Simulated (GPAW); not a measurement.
# A GW chain in GPAW: Bi2Te2Se (R-3m)

Wanted: ground state, empty states, screening and self-energy for Bi2Te2Se (R-3m).

Calculated with GPAW 26.7.0; LDA and many-body steps on it, plane waves.

**Experimental background.**

- Gap 300 meV: optical gap edge estimated from in-plane optical conductivity; infrared reflectance with Kramers-Kronig analysis; 295 K; bulk crystal (freshly cleaved floating-zone single crystal) (“Optical properties of Bi2Te2Se at ambient and high pressure”, 2012, arxiv:1209.3593).

- Gap 285 meV: optical gap from Tauc-Lorentz fit to transmission; infrared transmission; 295 K; bulk crystal (cleaved flakes of floating-zone crystal, about 0.8-9 um thick) (“Optical properties of Bi2Te2Se at ambient and high pressure”, 2012, arxiv:1209.3593).

- Gap 0.26 eV: direct optical gap at x=1, from extrapolated squared Kubelka-Munk function; diffuse reflectance FT-IR; 300 K; powder (finely ground melt-grown ingot, not fully ordered on the chalcogen sites) (“Two Band Model Interpretation of the p to n Transition in Ternary Tetradymite Topological Insulators”, 2015, arxiv:1506.05524).

### 1. The structure

Symmetry: R-3m, No. 166, trigonal system. Conventional cell: a = 4.322 Å, b = 4.322 Å, c = 31.757 Å, α = 90.00°, β = 90.00°, γ = 120.00°. Bi has 3 Te at 3.05 Å and 3 Se at 3.11 Å nearest. Te has 3 Bi at 3.05 Å nearest. Nearest to Se lie 6 Bi at 3.11 Å. Farther neighbours and most contacts between anions are not listed.

The cell and positions are those that the Materials Project relaxed with its own functionals (PBE, PBE+U or r2SCAN), kept fixed. Spin-orbit coupling is left out unless a step names it.

### 2. Ground state

This step: GPAW 26.7.0; DFT, LDA, plane waves, PAW.

The ground-state density comes first.

Input file run.py:

```python
import json
import numpy as np
from gpaw.mpi import world
from ase import Atoms
from gpaw import GPAW, PW, FermiDirac

atoms = Atoms(['Bi', 'Bi', 'Te', 'Te', 'Se'],
    cell=[[2.1609687617, 1.2476358963, 10.5855712543],
      [-2.1609687617, 1.2476358963, 10.5855712543],
      [0.0000000000, -2.4952717926, 10.5855712543]],
    scaled_positions=[[0.6082787600, 0.6082787600, 0.6082787600],
      [0.3917212400, 0.3917212400, 0.3917212400],
      [0.2195951300, 0.2195951300, 0.2195951300],
      [0.7804048700, 0.7804048700, 0.7804048700],
      [0.0000000000, 0.0000000000, 0.0000000000]],
    pbc=(True, True, True))
calc = GPAW(mode=PW(450),
    xc='LDA',
    kpts={'size': (6, 6, 6), 'gamma': True},
    occupations=FermiDirac(0.001),
    nbands=-8,
    convergence={'density': 1e-6, 'bands': -3},
    maxiter=100,
    txt='gs.txt')
atoms.calc = calc
res = {'energy': atoms.get_potential_energy()}
kpts = calc.get_ibz_k_points()
res['kpts'] = kpts
res['eigenvalues'] = [calc.get_eigenvalues(kpt=k) for k in range(len(kpts))]
res['n_electrons'] = calc.get_number_of_electrons()
calc.write('gs.gpw')

if world.rank == 0:
    with open('result.json', 'w') as f:
        json.dump(res, f, default=lambda x: x.tolist())
```

Command:

```bash
> mpirun -n 8 gpaw python run.py
```

Numbers of over 12 decimals in the logs are rounded to 6 here.

What it wrote:

```text
__  _  _
 | _ |_)|_||  |
 |__||  | ||/\| - 26.7.0

Input parameters:
  mode=PW(ecut=450.000000),
  convergence={'density': 1e-06, 'bands': -3},
  kpts=MonkhorstPack(size=(6, 6, 6), gamma=True),
  maxiter=100,
  nbands=-8,
  occupations=Occupations(name='fermi-dirac', width=0.001, fixmagmom=False),
  xc=XC(name='LDA')
  [... matrices ...]
Diagonalizing LCAO Hamiltonian
Converting LCAO to pw mode

       Te

       Bi

       Bi

       Te

       Se

Atoms  # Å, Bohr magnetons
|   | symbol |        x |         y |         z |    initial magnetic moments |
| 0 |     Bi | 0.000000 |  0.000000 | 19.316934 | ( 0.0000,  0.0000,  0.0000) |
| 1 |     Bi | 0.000000 |  0.000000 | 12.439779 | ( 0.0000,  0.0000,  0.0000) |
| 2 |     Te | 0.000000 | -0.000000 |  6.973620 | ( 0.0000,  0.0000,  0.0000) |
| 3 |     Te | 0.000000 | -0.000000 | 24.783094 | ( 0.0000,  0.0000,  0.0000) |
| 4 |     Se | 0.000000 |  0.000000 |  0.000000 | ( 0.0000,  0.0000,  0.0000) |

Unit cell  # Å
| periodic |         x |         y |         z |   lengths |    angles |
|      yes |  2.160969 |  1.247636 | 10.585571 | 10.875693 | 22.921560 |
|      yes | -2.160969 |  1.247636 | 10.585571 | 10.875693 | 22.921560 |
|      yes |  0.000000 | -2.495272 | 10.585571 | 10.875693 | 22.921560 |

Number of symmetries: 12
Symmetry operations  # r_c * U_cc + t_c -> r_c
|    | kind |            matrix            |
|  0 |  E   |  1, 0, 0,  0, 1, 0,  0, 0, 1 |
|  1 |  σ   |  1, 0, 0,  0, 0, 1,  0, 1, 0 |
|  2 |  σ   |  0, 1, 0,  1, 0, 0,  0, 0, 1 |
|  3 |  C3  |  0, 1, 0,  0, 0, 1,  1, 0, 0 |
|  4 |  C3  |  0, 0, 1,  1, 0, 0,  0, 1, 0 |
|  5 |  σ   |  0, 0, 1,  0, 1, 0,  1, 0, 0 |
|  6 |  C2  |  0, 0,-1,  0,-1, 0, -1, 0, 0 |
|  7 |  S6  |  0, 0,-1, -1, 0, 0,  0,-1, 0 |
|  8 |  S6  |  0,-1, 0,  0, 0,-1, -1, 0, 0 |
|  9 |  C2  |  0,-1, 0, -1, 0, 0,  0, 0,-1 |
| 10 |  C2  | -1, 0, 0,  0, 0,-1,  0,-1, 0 |
| 11 |  i   | -1, 0, 0,  0,-1, 0,  0, 0,-1 |

BZ-sampling:
  Number of BZ points: 216
  Number of IBZ points: 32

  Monkhorst-Pack size: [6, 6, 6]
  Monkhorst-Pack shift: [0.083333, 0.083333, 0.083333]

K-points  # in reciprocal-cell coordinates
|     |                                coordinates |     weight |
|   0 | (  0.00000000,   0.00000000,   0.00000000) | 0.00462963 |
|   1 | (  0.16666667,   0.00000000,  -0.16666667) | 0.02777778 |
|   2 | (  0.16666667,   0.00000000,   0.00000000) | 0.02777778 |
|   3 | (  0.16666667,   0.16666667,  -0.16666667) | 0.02777778 |
|   4 | (  0.16666667,   0.16666667,   0.00000000) | 0.02777778 |
|   5 | (  0.16666667,   0.16666667,   0.16666667) | 0.00925926 |
|   6 | (  0.33333333,  -0.16666667,  -0.16666667) | 0.02777778 |
|   7 | (  0.33333333,   0.00000000,  -0.33333333) | 0.02777778 |
|   8 | (  0.33333333,   0.00000000,  -0.16666667) | 0.05555556 |
|   9 | (  0.33333333,   0.00000000,   0.00000000) | 0.02777778 |
| ... |                                            |            |
|  31 | (  0.50000000,   0.50000000,   0.50000000) | 0.00462963 |

Plane wave coefficients: 3738
Cutoff: 450.000000 eV

Spin-components: 1 (collinear spins)
Bands:           32
Projectors:      27
Spin-degeneracy: 2
Datatype:        complex128

  Storage: CPU
  Wave functions: 60_571_648 bytes (7_571_456 per core)
  Projectors: 56_785_920 bytes (7_098_240 per core)
  [... matrices ...]
Parallelization:
  kpt:    8
  domain: 1
  band:   1

Density:
  Valence electrons: 48.0
  Components: 1
  Grid points: [54 54 54]
  Charge: 0.0  # |e|

Potential:
  Grid points: [54 54 54]

species:
  Bi:
    name:    Bismuth
    Z:       83.0
    valence: 15
    core:    68
    charge:  0.0  # [|e|]
    compensation charges:
      type: gauss
      rc: 0.38  # [Å]
      lmax: 2
    cutoffs:
      filter: 2.23  # [Å]
      core: 2.33  # [Å]
    projectors
    | kind |    occ | energy [eV] | rcut [Å] |
    |   6s |  2.000 |     -14.665 |    1.286 |
    |   6p |  3.000 |      -4.777 |    1.275 |
    |   5d | 10.000 |     -27.225 |    1.349 |
    |    s |        |      12.546 |    1.286 |
    |    p |        |      22.434 |    1.275 |
    |    d |        |      -0.013 |    1.349 |

    Using partial waves for Bi as LCAO basis

  Te:
    name:    Tellurium
    Z:       52.0
    valence: 6
    core:    46
    charge:  0.0  # [|e|]
    compensation charges:
      type: gauss
      rc: 0.36  # [Å]
      lmax: 2
    cutoffs:
      filter: 2.09  # [Å]
      core: 3.17  # [Å]
    projectors
    | kind |    occ | energy [eV] | rcut [Å] |
    |   5s |  2.000 |     -15.337 |    1.180 |
    |   5p |  4.000 |      -6.113 |    1.196 |
    |    s |        |      11.875 |    1.180 |
    |    p |        |      21.098 |    1.196 |
    |    d |        |       0.000 |    1.238 |

    Using partial waves for Te as LCAO basis

  Se:
    name:    Selenium
    Z:       34.0
    valence: 6
    core:    28
    charge:  0.0  # [|e|]
    compensation charges:
      type: gauss
      rc: 0.27  # [Å]
      lmax: 2
    cutoffs:
      filter: 1.77  # [Å]
      core: 2.67  # [Å]
    projectors
    | kind |    occ | energy [eV] | rcut [Å] |
    |   4s |  2.000 |     -17.472 |    0.847 |
    |   4p |  4.000 |      -6.656 |    1.005 |
    |    s |        |       9.739 |    0.847 |
    |    p |        |      20.555 |    1.005 |
    |    d |        |       0.000 |    0.847 |

    Using partial waves for Se as LCAO basis

Reference energy: -1604368.861276  # eV

eigensolver:
  PPCG
  Converge bands: -3
  niter=2

density mixing:
  MSR1-Mixer
  Pratt-step length: 0.05
  Maximum mixing coefficient: 0.75
  Old densities: 10
  SVD Regularization: 0.005
  Good broyden scale: 1.0
  Trust region scale: 1.0
  Backstep threshold: 4.0
  History deletion threshold: 6.0
  Fourier metric: weight=20.0, sigma=0.015

occupation numbers:
  Fermi-Dirac:
    width: 0.0010  # eV

poisson solver:
  ecut: 3600.000000  # eV

xc functional:
  name: None

Initialization done in: 5.091 s

convergence criteria:
- Maximum integral of absolute [dens]ity change: 1e-06 electrons / valence electron
- Maximum [total energy] change in last 3 cyles: 0.0005 eV / valence electron
- Maximum integral of absolute [eigenst]ate change: 4e-08 eV^2 / valence electron
maximum number of iterations: 100

SCF iterations
|iter     |     time |      energy | eigst |  dens |
|iter:   1|  |  -24.352302 | -0.05 |       |
|iter:   2|  |  -24.244161 | -1.80 | -1.27 |
|iter:   3|  |  -24.099355 | -1.93 | -1.33 |
|iter:   4|  |  -23.975859 | -1.92 | -1.55 |
|iter:   5|  |  -23.924821 | -2.80 | -1.77 |
|iter:   6|  |  -23.922816 | -3.81 | -2.18 |
|iter:   7|  |  -23.922897c| -5.14 | -3.16 |
|iter:   8|  |  -23.922944c| -5.55 | -3.63 |
|iter:   9|  |  -23.922945c| -6.81 | -4.40 |
|iter:  10|  |  -23.922945c| -7.90c| -4.73 |
|iter:  11|  |  -23.922945c| -8.23c| -5.37 |
|iter:  12|  |  -23.922945c| -8.53c| -6.07c|

Converged in 12 steps
SCF loop duration: 39.420 s (3.285 s/step)
Energy contributions relative to reference atoms: (reference = -1604368.861276)
  [... matrices ...]
Energy contributions:
  Kinetic:          46.754446
  Coulomb:         -46.575434
  Zero:             -2.595808
  External:          0.000000
  Xc:              -21.506149
  Entropy:          -0.000000
  Spinorbit:         0.000000
  ----------------------------
  Free energy:     -23.922945
  Extrapolated:    -23.922945

dipole moment: (0.000000, -0.000000, -117.253559)  # |e|*Ang

Fermi level: 4.844
Eigenvalues  # (at kpt = [0.000, 0.000, 0.000])
| band index |      eig [eV] | occ [0-2] |
|          0 |       -18.313 |     2.000 |
|        ... |               |           |
|         16 |         2.873 |     2.000 |
|         17 |         2.873 |     2.000 |
|         18 |         2.890 |     2.000 |
|         19 |         3.548 |     2.000 |
|         20 |         3.548 |     2.000 |
|         21 |         3.964 |     2.000 |
|         22 |         3.964 |     2.000 |
|         23 |         4.582 |     2.000 |
|         24 |         4.926 |     0.000 |
|         25 |         5.918 |     0.000 |
|         26 |         5.918 |     0.000 |
|         27 |         6.709 |     0.000 |
|         28 |         7.083 |     0.000 |
|         29 |         7.083 |     0.000 |
|         30 |        10.410 |     0.000 |
|         31 |        11.094 |     0.000 |

Gap: 0.344 eV
Transition (v -> c):
  (s=0, k=0, n=23, [0.00, 0.00, 0.00]) -> (s=0, k=0, n=24, [0.00, 0.00, 0.00])
No difference between direct/indirect transitions
# Writing to gs.gpw (mode='')
  [... matrices ...]
```

It took 47 s on 8 MPI ranks of Intel Xeon Platinum 8259CL at 2.50GHz (Skylake/Cascade Lake), shared host; peak memory 2.8 GiB.

This step gave:

* total energy: -23.92 eV
* gap: 0.3440 eV
* k of the valence top: 0, 0, 0
* k of the conduction bottom: 0, 0, 0
* least direct gap: 0.3440 eV

The gap is direct, at Γ.

### 3. Empty states on the mesh, 4×4×4 mesh, 586 bands

The sums over transitions need many empty states on a uniform mesh; this step solves for them.

Input file run.py:

```python
import json
import numpy as np
from gpaw.mpi import world
from gpaw import GPAW

calc = GPAW('gs.gpw').fixed_density(kpts={'size': (4, 4, 4), 'gamma': True},
    parallel={'domain': 1, 'band': 1},
    txt='nscf.txt')
calc.diagonalize_full_hamiltonian(nbands=586)
calc.write('full.gpw', mode='all')
res = {}
kpts = calc.get_ibz_k_points()
res['kpts'] = kpts
res['eigenvalues'] = [calc.get_eigenvalues(kpt=k) for k in range(len(kpts))]
res['n_electrons'] = calc.get_number_of_electrons()

if world.rank == 0:
    with open('result.json', 'w') as f:
        json.dump(res, f, default=lambda x: x.tolist())
```

Command:

```bash
> mpirun -n 8 gpaw python run.py
```

What it wrote:

```text
Diagonalizing LCAO Hamiltonian
Converting LCAO to pw mode
convergence criteria:
- Maximum integral of absolute [eigenst]ate change: 4e-08 eV^2 / valence electron
maximum number of iterations: 100

SCF iterations
|iter     |     time |      energy | eigst |  dens |
|iter:   1|  |             | -0.09 |       |
|iter:   2|  |             | -1.75 |       |
|iter:   3|  |             | -3.22 |       |
|iter:   4|  |             | -4.41 |       |
|iter:   5|  |             | -5.50 |       |
|iter:   6|  |             | -6.61 |       |
|iter:   7|  |             | -7.40c|       |
SCF steps: 7
  __  _  _
 | _ |_)|_||  |
 |__||  | ||/\| - 26.7.0

Input parameters:
  mode=PW(ecut=450.000000),
  convergence={'density': 1e-06, 'bands': -3},
  gpts=array([54, 54, 54]),
  kpts=MonkhorstPack(size=(4, 4, 4), gamma=True),
  maxiter=100,
  nbands=32,
  occupations=Occupations(name='fermi-dirac', width=0.001, fixmagmom=False),
  parallel={'domain': 1, 'band': 1},
  xc=XC(name='LDA')
Matrix size: 3697x3697
# Writing to full.gpw (mode='all')
  [... matrices ...]

timing:  # [seconds]
  Total: 101.003  # ━━━━━━━━━━━━━━━━━━━━━━━━━━━━━━━━━━━━━━━━━━━━━━━━━━━━━━━━━
```

Run time: 2 min. Hardware: 8 MPI ranks; peak memory 10 GiB.

Numbers from this step:

| Item | Value |
| --- | --- |
| gap | 0.3440 eV |
| k of the valence top | 0, 0, 0 |
| k of the conduction bottom | 0, 0, 0 |
| least direct gap | 0.3440 eV |
| k points computed | 13 |
| lowest point of the top converged band, above the valence top | 118.2044 eV |

On this mesh the gap is 0.344 eV.

(Part 1 of 2 ends here.)

[Paths, hosts, dates, memory and timing lines, banners, echoed tables and standing remarks are left out of the program output.]

[Logs are printed without paths, hosts, clocks, repeated set-up lines and the standing remarks that a program may print on its own settings, such as how far it seeks lower states.]

[Runs of the session that timed out or met a known fault of the program may be left out.]

[Hosts, paths, dates, database ids (printed as entryN), source tags and the programs' standing remarks are cut or masked in the printed files.]
